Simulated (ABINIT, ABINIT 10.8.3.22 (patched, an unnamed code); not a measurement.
# InP (F-43m): G0W0 with ABINIT, start to end

Wanted: ground state, empty states, screening and self-energy for InP (F-43m).

Program: ABINIT 10.8.3.22 (patched build). Level of theory: PBE and many-body steps on it, plane waves. Results are calculated unless marked as measured.

The database entry behind the starting cell differs from later determinations by our own check (0.1 to 0.3 % short, probably kX units), so it need not match the best structure at ambient conditions.

## Step 1: The structure

It takes space group F-43m (No. 216, cubic). Conventional cell: a = 5.861 Å, b = 5.861 Å, c = 5.861 Å, α = 90.00°, β = 90.00°, γ = 90.00°. Nearest to In lie 4 P at 2.54 Å. Nearest to P lie 4 In at 2.54 Å. Farther neighbours are not listed.

As a file:

```cif
data_structure
_symmetry_space_group_name_H-M 'F-43m'
_symmetry_Int_Tables_number 216
_cell_length_a 5.8610
_cell_length_b 5.8610
_cell_length_c 5.8610
_cell_angle_alpha 90.000
_cell_angle_beta 90.000
_cell_angle_gamma 90.000
_cell_volume 201.33
loop_
_atom_site_label
_atom_site_type_symbol
_atom_site_symmetry_multiplicity
_atom_site_Wyckoff_symbol
_atom_site_fract_x
_atom_site_fract_y
_atom_site_fract_z
_atom_site_occupancy
In1 In 4 a 0.00000 0.00000 0.00000 1
P1 P 4 d 0.25000 0.25000 0.75000 1
```

The cell and positions come from the Crystallography Open Database and are kept as given unless a step says otherwise.

## Step 2: Ground state

This step: ABINIT 10.8.3.22 (patched build); DFT, PBE, plane waves, norm-conserving pseudopotentials.

The ground-state density comes first.

Input file run.abi:

```
acell 3*1.0 Angstrom
rprim 
  -0.000000000000 2.930500000000 2.930500000000
  2.930500000000 -0.000000000000 2.930500000000
  2.930500000000 2.930500000000 -0.000000000000
ntypat 2
znucl 49 15
natom 2
typat 1 2
xred 
  0.000000000000 0.000000000000 0.000000000000
  0.250000000000 0.250000000000 0.250000000000
pp_dirpath "pseudos"
pseudos "In.upf, P.upf"
ecut 31
ngkpt 6 6 6
nshiftk 1
shiftk 0 0 0
kptopt 1
chksymbreak 0
nband 14
occopt 1
tolvrs 1e-10
nstep 60
prtwf 0
optforces 0
optstress 0
indata_prefix "in"
outdata_prefix "out"
tmpdata_prefix "tmp"
```

Command:

```console
$ abinit run.abi > log
```

Numbers of over 12 decimals in the logs are rounded to 6 here.

The log of the run:

```text
.Version 10.8.3.22 of ABINIT. v10.8.2 released Aug 2026.

 Symmetries : space group F-4 3 m (#216); Bravais cF (face-center cubic)
================================================================================
 Values of the parameters that define the memory need of the present run
     intxc =       0    ionmov =       0      iscf =       7    lmnmax =       6
     lnmax =       6     mgfft =      40  mpssoang =       3    mqgrid =    3001
     natom =       2  nloc_mem =       1    nspden =       1   nspinor =       1
    nsppol =       1      nsym =      24    n1xccc =    2501    ntypat =       2
    occopt =       1   xclevel =       2
-    mband =          14        mffmem =           1         mkmem =          16
       mpw =        2822          nfft =       64000          nkpt =          16
================================================================================
  Rough estimation (10% accuracy) of disk space for files :
================================================================================

--------------------------------------------------------------------------------
------------- Echo of variables that govern the present computation ------------
--------------------------------------------------------------------------------
 -outvars: echo values of preprocessed input variables --------
            acell      1.8897261259E+00  1.8897261259E+00  1.8897261259E+00 Bohr

      chksymbreak           0
             ecut      3.10000000E+01 Hartree
-          fftalg         112

              ixc     -101130
              kpt      0.00000000E+00  0.00000000E+00  0.00000000E+00
                       1.66666667E-01  0.00000000E+00  0.00000000E+00
                       3.33333333E-01  0.00000000E+00  0.00000000E+00
                       5.00000000E-01  0.00000000E+00  0.00000000E+00
                       1.66666667E-01  1.66666667E-01  0.00000000E+00
                       3.33333333E-01  1.66666667E-01  0.00000000E+00
                       5.00000000E-01  1.66666667E-01  0.00000000E+00
                      -3.33333333E-01  1.66666667E-01  0.00000000E+00
                      -1.66666667E-01  1.66666667E-01  0.00000000E+00
   [... 5 further rows ...]
                      -3.33333333E-01  3.33333333E-01  1.66666667E-01
                      -3.33333333E-01  5.00000000E-01  1.66666667E-01
         kptrlatt        6    0    0      0    6    0      0    0    6
          kptrlen      4.69901511E+01
P           mkmem          16
            natom           2
            nband          14
            ngfft          40      40      40
             nkpt          16
            nstep          60
             nsym          24
           ntypat           2
              occ      2.000000  2.000000  2.000000  2.000000  2.000000  2.000000
                       2.000000  2.000000  2.000000  0.000000  0.000000  0.000000
                       0.000000  0.000000
        optforces           0
        optstress           0
            prtwf           0
            rprim     -0.0000000000E+00  2.9305000000E+00  2.9305000000E+00
[...]
spgroup         216

           tolvrs      1.00000000E-10

             xred      0.0000000000E+00  0.0000000000E+00  0.0000000000E+00
[...]
znucl       49.00000   15.00000

================================================================================

 chkinp: Checking input parameters for consistency.

================================================================================
== DATASET  1 ==================================================================
-   mpi_nproc: 1, omp_nthreads: -1 (-1 if OMP is not activated)

--- !DatasetInfo
iteration_state: {dtset: 1, }
dimensions: {natom: 2, nkpt: 16, mband: 14, nsppol: 1, nspinor: 1, nspden: 1, mpw: 2822, }
cutoff_energies: {ecut:  31.0, pawecutdg:  -1.0, }
electrons: {nelect:   1.80000000E+01, charge:   0.00000000E+00, occopt:   1.00000000E+00, tsmear:   1.00000000E-02, }

 Real(R)+Recip(G) space primitive vectors, cartesian coordinates (Bohr,Bohr^-1):
 R(1)=  0.0000000  5.5378424  5.5378424  G(1)= -0.0902879  0.0902879  0.0902879
 R(2)=  5.5378424  0.0000000  5.5378424  G(2)=  0.0902879 -0.0902879  0.0902879
 R(3)=  5.5378424  5.5378424  0.0000000  G(3)=  0.0902879  0.0902879 -0.0902879
 Unit cell volume ucvol=  3.3966576E+02 bohr^3
 Angles (23,13,12)=  6.00000000E+01  6.00000000E+01  6.00000000E+01 degrees

 getcut: wavevector=  0.0000  0.0000  0.0000  ngfft=  40  40  40
         ecut(hartree)=     31.000   => boxcut(ratio)=   2.03779

--- Pseudopotential description ------------------------------------------------
- In Generated using ONCVPSP code by D. R. Hamann
- 49.00000  13.00000  171031                  znucl, zion, pspdat
12 -101130 2 -1 1964                          pspcod,pspxc,lmax,lloc,mmax
     nproj     2     2     2
  pspatm : epsatm=   25.32675051
         --- l  ekb(1:nproj) -->
[...]
pspatm: atomic psp has been read  and splines computed

- P Generated using ONCVPSP code by D. R. Hamann
- 15.00000   5.00000  171031                  znucl, zion, pspdat
12 -101130 2 -1 1298                          pspcod,pspxc,lmax,lloc,mmax
     nproj     2     2     2
  pspatm : epsatm=    8.05910421
         --- l  ekb(1:nproj) -->
[...]
2   -3.154982   -0.827415
 pspatm: atomic psp has been read  and splines computed

   6.00945385E+02                                ecore*ucvol(ha*bohr**3)
--------------------------------------------------------------------------------

_setup2: Arith. and geom. avg. npw (full set) are    2798.199    2798.174

================================================================================

--- !BeginCycle
iteration_state: {dtset: 1, }
solver: {iscf: 7, nstep: 60, nline: 4, wfoptalg: 0, }
tolerances: {tolvrs: 1.00E-10, }

     iter   Etot(hartree)      deltaE(h)  residm     vres2
 ETOT  1  -72.812342904482    -7.281E+01 5.223E-01 1.830E+02
 ETOT  2  -73.384043401442    -5.717E-01 5.300E-02 5.271E+01
 ETOT  3  -73.392753704527    -8.710E-03 4.744E-03 1.639E+00
 ETOT  4  -73.392905714223    -1.520E-04 1.546E-03 2.012E-01
 ETOT  5  -73.392918610892    -1.290E-05 3.180E-04 1.624E-02
 ETOT  6  -73.392921040799    -2.430E-06 2.199E-04 2.341E-03
 ETOT  7  -73.392921388655    -3.479E-07 1.342E-04 1.854E-05
 ETOT  8  -73.392921392601    -3.946E-09 1.690E-04 2.478E-07
 ETOT  9  -73.392921392677    -7.638E-11 1.097E-04 1.132E-07
 ETOT 10  -73.392921392695    -1.812E-11 1.218E-04 2.161E-09
 ETOT 11  -73.392921392694     1.123E-12 7.590E-05 9.080E-11

 At SCF step   11       vres2   =  9.08E-11 < tolvrs=  1.00E-10 =>converged.

--- !ResultsGS
iteration_state: {dtset: 1, }
comment   : Summary of ground state results
lattice_vectors:
- [ -0.0000000,   5.5378424,   5.5378424, ]
- [  5.5378424,  -0.0000000,   5.5378424, ]
- [  5.5378424,   5.5378424,  -0.0000000, ]
lattice_lengths: [   7.83169,    7.83169,    7.83169, ]
lattice_angles: [ 60.000,  60.000,  60.000, ] # degrees, (23, 13, 12)
lattice_volume:   3.3966576E+02
convergence: {deltae:  1.123E-12, res2:  9.080E-11, residm:  7.590E-05, diffor:  0.000E+00, }
etotal    :  -7.33929214E+01
entropy   :   0.00000000E+00
fermie    :   1.64403255E-01
cartesian_stress_tensor: null
pressure_GPa: null
xred      :
- [  0.0000E+00,   0.0000E+00,   0.0000E+00, In]
- [  2.5000E-01,   2.5000E-01,   2.5000E-01,  P]
cartesian_forces: null
force_length_stats: {min: null, max: null, mean: null, }

 Integrated electronic density in atomic spheres:
 ------------------------------------------------
 Atom  Sphere_radius  Integrated_density
    1        2.00000          9.92062456
    2        2.00000          2.78261815
================================================================================

 ----iterations are completed or convergence reached----

 Mean square residual over all n,k,spin=   34.505E-08; max=  75.905E-06
 reduced coordinates (array xred) for    2 atoms
       0.000000000000      0.000000000000      0.000000000000
       0.250000000000      0.250000000000      0.250000000000
 rms dE/dt=  0.0000E+00; max dE/dt=  0.0000E+00; dE/dt below (all hartree)
    1       0.000000000000      0.000000000000      0.000000000000
    2       0.000000000000      0.000000000000      0.000000000000

 cartesian coordinates (angstrom) at end:
    1      0.000000     0.000000     0.000000
    2      1.465250     1.465250     1.465250
 length scales=  1.889726125908  1.889726125908  1.889726125908 bohr
              =  1.000000000000  1.000000000000  1.000000000000 angstroms
 prteigrs : about to open file out_EIG
 Fermi (or HOMO) energy (hartree) =   0.16440   Average Vxc (hartree)=  -0.34602
 Eigenvalues (hartree) for nkpt=  16  k points:
 kpt#   1, nband= 14, wtk=  0.00463, kpt=  0.0000  0.0000  0.0000 (reduced coord)
  -0.35918   -0.35918   -0.35918   -0.35371   -0.35371   -0.25890    0.16440    0.16440
   0.16440    0.19047    0.31464    0.31464    0.31464    0.47994
 prteigrs : prtvol=0 or 1, do not print more k-points.

--- !EnergyTerms
iteration_state     : {dtset: 1, }
comment             : Components of total free energy in Hartree
kinetic             :  4.44208292972559E+01
hartree             :  1.84137485604748E+01
xc                  : -2.21161425472468E+01
Ewald energy        : -4.48602020677458E+01
psp_core            :  1.76922565987534E+00
local_psp           : -5.72045014625097E+01
non_local_psp       : -1.38158788327978E+01
total_energy        : -7.33929213926940E+01
total_energy_eV     : -1.99712313173752E+03
band_energy         : -3.60621700487053E+00

== END DATASET(S) ==============================================================
================================================================================

 -outvars: echo values of variables after computation  --------
           etotal     -7.3392921393E+01
            nband          14
             nkpt          16
          spgroup         216
 [... the other variables as echoed above ...]

 Calculation completed.
```

Elapsed: 17 s, on 1 MPI rank of Arm Neoverse V2, shared host; peak memory 0.08 GiB.

Numbers from this step:

```yaml
total_energy: -1997.1231 eV
gap: 0.7094 eV
k_of_the_valence_top: 0, 0, 0
k_of_the_conduction_bottom: 0, 0, 0
least_direct_gap: 0.7094 eV
```

The gap is direct, at Γ.

[end of part 1 of 3]

[Paths, hosts, dates, memory and timing lines, banners, echoed tables and standing remarks are left out of the program output.]

[Logs are printed without paths, hosts, clocks, repeated set-up lines and the standing remarks that a program may print on its own settings, such as how far it seeks lower states.]

[Runs of the session that timed out or met a known fault of the program may be left out.]

[Hosts, paths, dates, database ids (printed as entryN), source tags and the programs' standing remarks are cut or masked in the printed files.]

[G0W0 gaps are taken among the corrected bands and points alone; a level outside them can change the order at an edge.]

[Where the unnamed code stands beside ABINIT at settings called matched, ABINIT's density can come from a denser mesh and the files from another edition; pairs whose starting gaps differed by over 0.03 eV were left out, so agreement reads better than it is.]
